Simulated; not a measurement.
# Cost against accuracy in the optics of TaCuP2 (model structure)

Settings are changed, step by step, from a base run on TaCuP2 (model structure). The structure is a model built here, which may or may not match a known phase. It was built so: All N replaced by P in the R-3m structure of TaCuN2.

Method: DFT, PBE, plane-wave PAW, default files, scalar-relativistic, independent-particle optical response without local fields.

## (1) The structure

The structure is trigonal, space group R-3m (No. 166). Conventional cell: a = 3.594 Å, b = 3.594 Å, c = 19.983 Å, α = 90.00°, β = 90.00°, γ = 120.00°. Ta has 6 P at 2.28 Å nearest. Nearest to Cu lie 2 P at 2.38 Å. Nearest to P lie 3 Ta at 2.28 Å and 1 Cu at 2.38 Å. All N replaced by P in the R-3m structure of TaCuN2. Farther neighbours are not listed.

## (2) Relaxation

The structure was built or cut out here, so it is relaxed before any spectrum is computed.

This step: DFT, PBE, plane-wave PAW, default files, scalar-relativistic, relaxation.

File input.yaml:

```yaml
crystal:
  lattice:
    - [1.79684324, 1.03740793, 6.6610018]
    - [-1.79684324, 1.03740793, 6.6610018]
    - [0.0, -2.07481586, 6.6610018]
  atoms:
    - { symbol: Ta, position: [0.5, 0.5, 0.5] }
    - { symbol: Cu, position: [0.0, 0.0, 0.0] }
    - { symbol: P, position: [0.881, 0.881, 0.881] }
    - { symbol: P, position: [0.119, 0.119, 0.119] }
kpoints:
  mp_grid: { grid: [7, 7, 7] }
scf:
  occupations: { method: fermi_dirac, width: 0.05 }
hamiltonian:
  xc: pbe
  pseudopotentials: { kind: paw }
output:
  forces: true
  stress: true
relax:
  f_tol: 0.02
  max_steps: 50
  cell: {}
```

Started as:

```sh
$ dft run input.yaml --threads 4 --pin off --max-ram 8192MiB --backend cpu --events-out ev --progress --plain --runs-dir out
```

Numbers of over 12 decimals in the logs are rounded to 6 here.

What it wrote:

```text
[...]
cell:  # Å, volume = 70.1330 Å³
    - [1.607793, 0.928260, 7.831981]
    - [-1.607793, 0.928260, 7.831981]
    - [6.02733550573648e-17, -1.856520, 7.831981]
  atoms:
    - { symbol: Ta, position: [0.500000, 0.500000, 0.500000] }
    - { symbol: Cu, position: [3.0383478582850256e-19, 3.038347858285031e-19, 3.0383478582850275e-19] }
    - { symbol: P, position: [0.905828, 0.905828, 0.905828] }
    - { symbol: P, position: [0.094172, 0.094172, 0.094172] }
[key lines of the parts left out:]
SCF converged after 9 iterations
Free energy (F): -18069.744074 eV
Fermi energy:    11.402378 eV
P = ⅓ Tr σ = -0.0015 GPa (-0.015 kbar)
```

Elapsed: 8.1 s, on 4 threads of AMD EPYC 9R45, shared host; peak memory 0.51 GiB; 28 s of CPU time.

Step by step:

```tsv
step	energy less that of the first step (eV)	largest force component (eV/Å)	pressure (GPa)	volume (Å³)
1	0.0000	7.3471	30.61	74.50
2	-2.7931	3.3359	8.21	80.70
3	-3.6450	0.0569	0.10	80.79
4	-3.7179	0.0036	-1.81	81.23
5	-3.9490	0.5046	-4.46	77.75
6	-4.1160	0.3234	-3.03	72.21
7	-4.1337	0.1915	0.78	70.21
8	-4.1349	0.0995	0.14	69.57
9	-4.1371	0.0045	0.05	70.12
10	-4.1371	0.0007	0.00	70.12
11*	-4.1545	0.0015	0.36	70.12
12	-4.1552	0.0040	0.02	70.14
13	-4.1552	0.0000	0.00	70.13
14*	-4.1553	0.0000	0.00	70.13
```

Relaxation steps marked * repeat the geometry before them on a plane-wave basis chosen anew for their cell, so energy and pressure can jump there.

The run keeps the 12 symmetry operations that it works with, so distortions that break them were not tested.

```tsv
cell as run	before	after	change
a (Å)	6.977	8.049	+15.4 %
b (Å)	6.977	8.049	+15.4 %
c (Å)	6.977	8.049	+15.4 %
α (°)	29.85	23.04	-22.8 %
β (°)	29.85	23.04	-22.8 %
γ (°)	29.85	23.04	-22.8 %
volume (Å³/atom)	18.62	17.53	-5.9 %
```

The atoms that moved most (Å, as changes of fractional coordinates times the final cell):

```tsv
atom	dx	dy	dz	length
P4	0.000	0.000	-0.583	0.583
P3	0.000	0.000	0.583	0.583
```

The relaxation ends with a largest force component of 1.1e-5 eV/Å and a pressure of 0.00 GPa.

## (3) Spectrum

The spectrum is a sum over vertical transitions between filled and empty bands at the fixed density, so many empty bands are needed.

This step: DFT, PBE, plane-wave PAW, default files, scalar-relativistic, independent-particle optical response without local fields.

File input.yaml:

```yaml
crystal:
  lattice:
    - [1.6077933216, 0.928259907, 7.8319808833]
    - [-1.6077933216, 0.928259907, 7.8319808833]
    - [0.0, -1.856519814, 7.8319808833]
  atoms:
    - { symbol: Ta, position: [0.5, 0.5, 0.5] }
    - { symbol: Cu, position: [0.0, 0.0, 0.0] }
    - { symbol: P, position: [0.9058275527, 0.9058275527, 0.9058275527] }
    - { symbol: P, position: [0.0941724473, 0.0941724473, 0.0941724473] }
kpoints:
  mp_grid: { grid: [11, 11, 11] }
scf:
  occupations: { method: fermi_dirac, width: 0.05 }
hamiltonian:
  xc: pbe
  pseudopotentials: { kind: paw }
output:
  optics:
    e_range: [0, 22]
    de: 0.05
    sigma: 0.1
    drude_damping: 0.1
    nscf_kmesh: { grid: [16, 16, 16] }
    bands: { spectra_wanted_up_to: 22 }
```

What it wrote:

```text
[...]
Crystal: 4 atoms, lattice volume = 70.133 Å³
Basis set: ecut = 420 eV, 1413 PW (Γ), FFT grids on a1−a3, a2−a3, a3
Bands: 26, of which v1, the nominal top of the filled ones, is band 21 counted from 1 (20 counted from 0)
[...]
k-points: 146 of 1331
[...]
SCF 1 converged in 11 iterations: F = -18069.738642 eV  dr2 = 3.12e-12
[...]
SCF converged after 11 iterations
Free energy (F): -18069.738642 eV
[...]
Fermi energy:    11.379829 eV
[...]
(head of the table of spectra)
# intraband_term = drude
# n_periodic_directions = 3
# eps1_interband_at_0(xx yy zz xy xz yz) = 67.859396 67.859396 37.592989 0.000000 0.000000 0.000000
# eps1_interband_at_0_completed(xx yy zz) = 67.908420 67.908420 37.638870
# k_sum = mesh_cells
# eps2_relative_error = 0.0010
# drude_weight_relative_error = 0.0039
# eps1_interband_at_0_relative_error = 0.0052
# f_sum_interband_n_eff(xx yy zz) = 24.774598 24.774598 25.527295
# f_sum_interband_n_eff_momentum_only(xx yy zz) = 21.855927 21.855927 22.590202
# fermi_ev = 11.385674
# fermi_mp_grid = 16 16 16
# fermi_mp_shift = 0 0 0
# occupation_method = fermi_dirac
# smearing_width_ev = 5e-2
# drude_damping_ev = 1e-1
# drude_plasma_energy_squared_ev2(xx yy zz xy xz yz) = 11.644065 11.644065 6.339857 -0.000000 -0.000000 0.000000
# drude_plasma_energy_ev(xx yy zz) = 3.412340 3.412340 2.517907
# f_sum_intraband_n_eff(xx yy zz) = 0.592260 0.592260 0.322469
# f_sum_n_eff(xx yy zz) = 25.366858 25.366858 25.849763 of n_electrons = 42.000000
```

The job ended after 2.3 min (4 threads; peak memory 4.9 GiB).

Read-outs, printed or worked out from the files:

* main peak of the optical conductivity above 1 eV, first axis: 1.475 eV
* Drude plasma energy, first axis: 3.412 eV
* bands summed: 65
* spectra valid up to: 31.37 eV
* program's estimate of the k-sum error in Im epsilon: 0.1 %
* electrons in the f-sum: 25.37

The Im ε has structure finer than the step of the table below, so its rows give means over 0.5 eV, whole bins alone (the curve runs from 0.3 to 22 eV). Peaks (eV: height): E ∥ x or y 1.45: 45.0; E ∥ z 2.00: 22.0, 2.85: 20.5, 6.05: 13.5.

Table of Im ε by photon energy; means over each step:

```tsv
photon energy (eV)	E ∥ x or y	E ∥ z
1.0	22.7	6.68
1.5	37.7	8.85
2.0	25.7	18.5
2.5	18.2	16.2
3.0	13.7	18.3
3.5	9.52	17.2
4.0	7.94	16.8
4.5	8.00	12.3
5.0	8.30	10.2
5.5	7.37	11.4
6.0	7.02	12.8
6.5	5.84	10.2
7.0	4.65	10.4
7.5	4.82	9.34
8.0	5.22	6.84
8.5	4.58	4.99
9.0	4.58	3.42
9.5	3.43	2.62
10.0	2.83	2.11
10.5	2.61	1.55
11.0	2.62	1.58
11.5	2.10	1.53
12.0	1.81	1.27
12.5	1.60	1.24
13.0	1.55	1.04
13.5	1.33	0.921
14.0	1.24	0.857
14.5	1.16	0.713
15.0	0.913	0.595
15.5	0.710	0.553
16.0	0.619	0.477
16.5	0.587	0.379
17.0	0.526	0.317
17.5	0.498	0.291
18.0	0.444	0.281
18.5	0.363	0.261
19.0	0.331	0.251
19.5	0.280	0.213
20.0	0.258	0.193
20.5	0.242	0.174
21.0	0.229	0.177
21.5	0.205	0.188
```

## (4) Sum at the mesh points, 15×15×15

Without k·p interpolation the sum runs over the mesh points alone, as most programs do it; it is cheaper and noisier.

Edit input.yaml of step 3 so:

```diff
@@ -23,3 +23,4 @@
     drude_damping: 0.1
-    nscf_kmesh: { grid: [16, 16, 16] }
+    nscf_kmesh: { grid: [15, 15, 15] }
+    kdotp_interpolation: "off"
     bands: { spectra_wanted_up_to: 22 }
```

What it wrote:

```text
[...]
Crystal: 4 atoms, lattice volume = 70.133 Å³
Basis set: ecut = 420 eV, 1413 PW (Γ), FFT grids on a1−a3, a2−a3, a3
Bands: 26, of which v1, the nominal top of the filled ones, is band 21 counted from 1 (20 counted from 0)
[...]
k-points: 146 of 1331
[...]
SCF 1 converged in 11 iterations: F = -18069.738642 eV  dr2 = 3.12e-12
[...]
SCF converged after 11 iterations
Free energy (F): -18069.738642 eV
[...]
Fermi energy:    11.379829 eV
[...]
(head of the table of spectra)
# intraband_term = drude
# n_periodic_directions = 3
[...]
# eps1_interband_at_0_completed(xx yy zz) = 132.836221 132.836221 40.124935
# k_sum = mesh_points (output.optics.kdotp_interpolation: off)
# f_sum_interband_n_eff(xx yy zz) = 24.710667 24.710667 25.436000
# f_sum_interband_n_eff_momentum_only(xx yy zz) = 21.839659 21.839659 22.546176
# fermi_ev = 11.387095
# fermi_mp_grid = 15 15 15
# fermi_mp_shift = 0 0 0
# occupation_method = fermi_dirac
# smearing_width_ev = 5e-2
# intraband_participation_number = 363.662068 of 3375 mesh points
# intraband_mesh_spread = 1.064631
# drude_damping_ev = 1e-1
[...]
# drude_plasma_energy_ev(xx yy zz) = 3.772876 3.772876 2.522338
# intraband_mesh_error_estimate(xx yy zz lowest highest) = +0.323529 +0.323529 -0.008998 -0.008998 +0.323529
# f_sum_intraband_n_eff(xx yy zz) = 0.724024 0.724024 0.323605
# f_sum_n_eff(xx yy zz) = 25.434692 25.434692 25.759604 of n_electrons = 42.000000
```

Run time: 49 s. Hardware: 4 threads; peak memory 1.9 GiB; 3.1 min of CPU time.

Numbers from this step:

```
centre of weight of the strongest loss peak in the window : 19.61 eV
Drude plasma energy, first axis                           : 3.773 eV
bands summed                                              : 64
spectra valid up to                                       : 30.66 eV
electrons in the f-sum                                    : 25.43
```

The sum runs over mesh points 0.15 Å⁻¹ apart with no interpolation, so peaks are partly noise of the mesh, and the Drude plasma energy, a sum over the Fermi surface, isn't converged.

The Im ε, E ∥ x or y has structure finer than the step of the table below, so its rows give means over 0.5 eV, whole bins alone (the curve runs from 0.3 to 22 eV). Peaks (eV: height): base run 1.45: 45.0; sum at the mesh points, 15×15×15 1.40: 42.4.

The runs together, line E ∥ x or y. The Im ε, E ∥ x or y by photon energy; means over each step:

```tsv
photon energy (eV)	base run	sum at the mesh points, 15×15×15
1.0	22.7	22.7
1.5	37.7	38.2
2.0	25.7	25.3
2.5	18.2	18.3
3.0	13.7	13.9
3.5	9.52	9.50
4.0	7.94	8.09
4.5	8.00	7.81
5.0	8.30	8.29
5.5	7.37	7.60
6.0	7.02	6.91
6.5	5.84	5.87
7.0	4.65	4.53
7.5	4.82	4.98
8.0	5.22	5.13
8.5	4.58	4.66
9.0	4.58	4.50
9.5	3.43	3.49
10.0	2.83	2.79
10.5	2.61	2.58
11.0	2.62	2.69
11.5	2.10	2.09
12.0	1.81	1.77
12.5	1.60	1.65
13.0	1.55	1.54
13.5	1.33	1.31
14.0	1.24	1.26
14.5	1.16	1.16
15.0	0.913	0.903
15.5	0.710	0.711
16.0	0.619	0.616
16.5	0.587	0.590
17.0	0.526	0.531
17.5	0.498	0.498
18.0	0.444	0.442
18.5	0.363	0.358
19.0	0.331	0.323
19.5	0.280	0.289
20.0	0.258	0.262
20.5	0.242	0.240
21.0	0.229	0.217
21.5	0.205	0.214
```

The Drude plasma energy along the first axis goes from 3.41 to 3.77 eV, in 35 % of the base run's time.

## (5) Norm-conserving files

The geometry of step 3 again, with the potentials and the cutoff changed.

Another family of potentials for the same physics.

This step: DFT, PBE, plane waves, norm-conserving files, scalar-relativistic, independent-particle optical response without local fields.

Edit input.yaml of step 4 so:

```diff
@@ -16,3 +16,3 @@
   xc: pbe
-  pseudopotentials: { kind: paw }
+  pseudopotentials: { kind: nc }
 output:
@@ -23,4 +23,3 @@
     drude_damping: 0.1
-    nscf_kmesh: { grid: [15, 15, 15] }
-    kdotp_interpolation: "off"
+    nscf_kmesh: { grid: [16, 16, 16] }
     bands: { spectra_wanted_up_to: 22 }
```

The cutoff isn't typed and follows the default for these files.

What it wrote:

```text
[...]
Crystal: 4 atoms, lattice volume = 70.133 Å³
Basis set: ecut = 1251.723767 eV, 7065 PW (Γ), FFT grids on a1−a3, a2−a3, a3
Bands: 26, of which v1, the nominal top of the filled ones, is band 21 counted from 1 (20 counted from 0)
[...]
k-points: 146 of 1331
[...]
SCF 1 converged in 14 iterations: F = -7313.011198 eV  dr2 = 2.34e-9
[...]
SCF converged after 14 iterations
Free energy (F): -7313.011198 eV
[...]
Fermi energy:    11.420178 eV
[...]
(head of the table of spectra)
# intraband_term = drude
# n_periodic_directions = 3
[...]
# eps1_interband_at_0_completed(xx yy zz) = 67.969116 67.969116 37.851731
# k_sum = mesh_cells
# eps2_relative_error = 0.0011
# drude_weight_relative_error = 0.0045
# eps1_interband_at_0_relative_error = 0.0056
# f_sum_interband_n_eff(xx yy zz) = 24.886819 24.886819 25.549222
# f_sum_interband_n_eff_momentum_only(xx yy zz) = 28.643699 28.643699 29.056700
# fermi_ev = 11.426051
# fermi_mp_grid = 16 16 16
# fermi_mp_shift = 0 0 0
# occupation_method = fermi_dirac
# smearing_width_ev = 5e-2
# drude_damping_ev = 1e-1
[...]
# drude_plasma_energy_ev(xx yy zz) = 3.418224 3.418224 2.527981
# f_sum_intraband_n_eff(xx yy zz) = 0.594305 0.594305 0.325054
# f_sum_n_eff(xx yy zz) = 25.481123 25.481123 25.874277 of n_electrons = 42.000000
```

Run time: 9.5 min. Hardware: 4 threads; peak memory 6.4 GiB.

This step gave:

```
main peak of the optical conductivity above 1 eV, first axis : 1.467 eV
Drude plasma energy, first axis                              : 3.418 eV
bands summed                                                 : 65
spectra valid up to                                          : 31.39 eV
program's estimate of the k-sum error in Im epsilon          : 0.11 %
electrons in the f-sum                                       : 25.48
```

The Im ε, E ∥ x or y has structure finer than the step of the table below, so its rows give means over 0.5 eV, whole bins alone (the curve runs from 0.3 to 22 eV). Peaks (eV: height): base run 1.45: 45.0; norm-conserving files 1.45: 45.2.

The runs together, line E ∥ x or y. The Im ε, E ∥ x or y by photon energy; means over each step:

```tsv
photon energy (eV)	base run	norm-conserving files
1.0	22.7	23.1
1.5	37.7	37.9
2.0	25.7	25.8
2.5	18.2	18.1
3.0	13.7	13.7
3.5	9.52	9.48
4.0	7.94	7.89
4.5	8.00	7.99
5.0	8.30	8.32
5.5	7.37	7.36
6.0	7.02	7.03
6.5	5.84	5.84
7.0	4.65	4.66
7.5	4.82	4.83
8.0	5.22	5.23
8.5	4.58	4.61
9.0	4.58	4.60
9.5	3.43	3.45
10.0	2.83	2.86
10.5	2.61	2.64
11.0	2.62	2.65
11.5	2.10	2.12
12.0	1.81	1.84
12.5	1.60	1.63
13.0	1.55	1.57
13.5	1.33	1.35
14.0	1.24	1.26
14.5	1.16	1.18
15.0	0.913	0.936
15.5	0.710	0.726
16.0	0.619	0.635
16.5	0.587	0.603
17.0	0.526	0.540
17.5	0.498	0.514
18.0	0.444	0.451
18.5	0.363	0.371
19.0	0.331	0.338
19.5	0.280	0.288
20.0	0.258	0.265
20.5	0.242	0.250
21.0	0.229	0.235
21.5	0.205	0.212
```

The conductivity's main peak above 1 eV stays at 1.47 eV and the Drude plasma energy along the first axis hardly moves (3.412 to 3.418 eV), at 4.1 times the base run's time.

## (6) All-electron LAPW

The same functional with all electrons and no frozen core.

This step: DFT, PBE, all-electron LAPW, scalar-relativistic, independent-particle optical response without local fields.

Edit input.yaml of step 5 so:

```diff
@@ -16,3 +16,3 @@
   xc: pbe
-  pseudopotentials: { kind: nc }
+  pseudopotentials: { kind: all_electron, lapw: {} }
 output:
```

What it wrote:

```text
[...]
Crystal: 4 atoms, lattice volume = 70.133 Å³
Basis set: ecut = 390.167901 eV, 1219 PW (Γ), FFT grids on a1−a3, a2−a3, a3, exchange–correlation at level 2
Bands: 53, of which v1, the nominal top of the filled ones, is band 44 counted from 1 (43 counted from 0)
[...]
k-points: 146 of 1331
[...]
SCF 1 converged in 15 iterations: F = -488222.306430 eV  dr2 = 2.05e-13
[...]
SCF converged after 15 iterations
Free energy (F): -488222.306430 eV
[...]
Fermi energy:    13.499005 eV
[...]
(head of the table of spectra)
# intraband_term = drude
# n_periodic_directions = 3
[...]
# f_sum_interband_n_eff(xx yy zz) = 28.662474 28.662474 29.145681
# fermi_ev = 13.506052
# fermi_mp_grid = 16 16 16
# fermi_mp_shift = 0 0 0
# occupation_method = fermi_dirac
# smearing_width_ev = 5e-2
# intraband_participation_number = 339.436364 of 4096 mesh points
# intraband_mesh_spread = 0.826389
# drude_damping_ev = 1e-1
[...]
# drude_plasma_energy_ev(xx yy zz) = 3.849287 3.849287 2.522580
[...]
# f_sum_intraband_n_eff(xx yy zz) = 0.753648 0.753648 0.323667
# f_sum_n_eff(xx yy zz) = 29.416122 29.416122 29.469348 of n_electrons = 88.000000
# n_bands = 93
# n_bands_set_by = photon_energy
# valid_up_to_ev = 35.185259
```

Elapsed: 1.9 min, on 4 threads; peak memory 3.4 GiB; 7.5 min of CPU time.

Numbers from this step:

```
centre of weight of the strongest loss peak in the window : 19.59 eV
Drude plasma energy, first axis                           : 3.849 eV
bands summed                                              : 93
spectra valid up to                                       : 35.19 eV
electrons in the f-sum                                    : 29.42
```

The sum runs over mesh points 0.14 Å⁻¹ apart with no interpolation, so peaks are partly noise of the mesh, and the Drude plasma energy, a sum over the Fermi surface, isn't converged.

The Im ε, E ∥ x or y has structure finer than the step of the table below, so its rows give means over 1 eV, whole bins alone (the curve runs from 0.3 to 22 eV). Peaks (eV: height): base run 1.4: 45.0; all-electron LAPW 1.5: 47.7.

The runs together, line E ∥ x or y. Im ε, E ∥ x or y against photon energy; means over each step:

```tsv
photon energy (eV)	base run	all-electron LAPW
1	27.5	28.3
2	26.9	27.3
3	13.4	13.3
4	8.12	8.15
5	8.15	8.17
6	6.83	6.81
7	4.83	4.85
8	5.03	4.96
9	4.38	4.42
10	2.83	2.83
11	2.51	2.52
12	1.83	1.83
13	1.51	1.48
14	1.24	1.23
15	0.917	0.919
16	0.632	0.628
17	0.530	0.529
18	0.441	0.438
19	0.326	0.328
20	0.257	0.305
21	0.227	0.284
```

The Drude plasma energy along the first axis goes from 3.41 to 3.85 eV, at about the same cost. Part of this change is the error of a sum at mesh points without interpolation, not the method.

## (7) Runs side by side

Times are for 4 threads of AMD EPYC 9R45, shared host. The runs compared:

```tsv
no.	run	Drude plasma energy, first axis (eV)	time	memory (GiB)
1	spectrum	3.412	2.3 min	4.9
2	sum at the mesh points, 15×15×15 (k not converged)	3.773	49 s	1.9
3	norm-conserving files	3.418	9.5 min	6.4
4	all-electron LAPW (k not converged)	3.849	1.9 min	3.4
```

## (8) Results

| Item | Value |
| --- | --- |
| main peak of the optical conductivity above 1 eV, first axis | 1.47 eV |
| Drude plasma energy, first axis | 3.41 eV |

In words: The Drude plasma energy along the first axis moves most in “all-electron LAPW” (+13 %, partly through the sum over k) and “sum at the mesh points, 15×15×15” (+11 %). It changes by under 1 % in “norm-conserving files”. Along x the bare Drude plasma energy is 3.4 eV; Re ε first rises through zero at 0.61 eV, far lower, because interband transitions screen the carriers. Im ε is 25 there, so the loss peak at that energy is weak. Across the runs of step 7 the Drude plasma energy, first axis runs from 3.41 eV (spectrum) to 3.85 eV (all-electron LAPW (k not converged)), while the wall time spans a factor of 12. In the base run ε includes the program's bounded estimate of what the bands above those summed add. The carriers' damping of 0.1 eV is typed, not computed; at 0.8 eV the carriers give 11 % of Im ε along the first axis; the rest comes from the sum over bands, which at low energy also holds close bands and the noise of the mesh. Spin-orbit coupling is left out although heavy atoms are present. The Fermi-Dirac width of 0.05 eV acts as an electron temperature of 580 K in the carriers' term.

[Logs are printed without paths, hosts, clocks, repeated set-up lines and the standing remarks that a program may print on its own settings, such as how far it seeks lower states.]

[Hosts, paths, dates, database ids (printed as entryN), source tags and the programs' standing remarks are cut or masked in the printed files.]
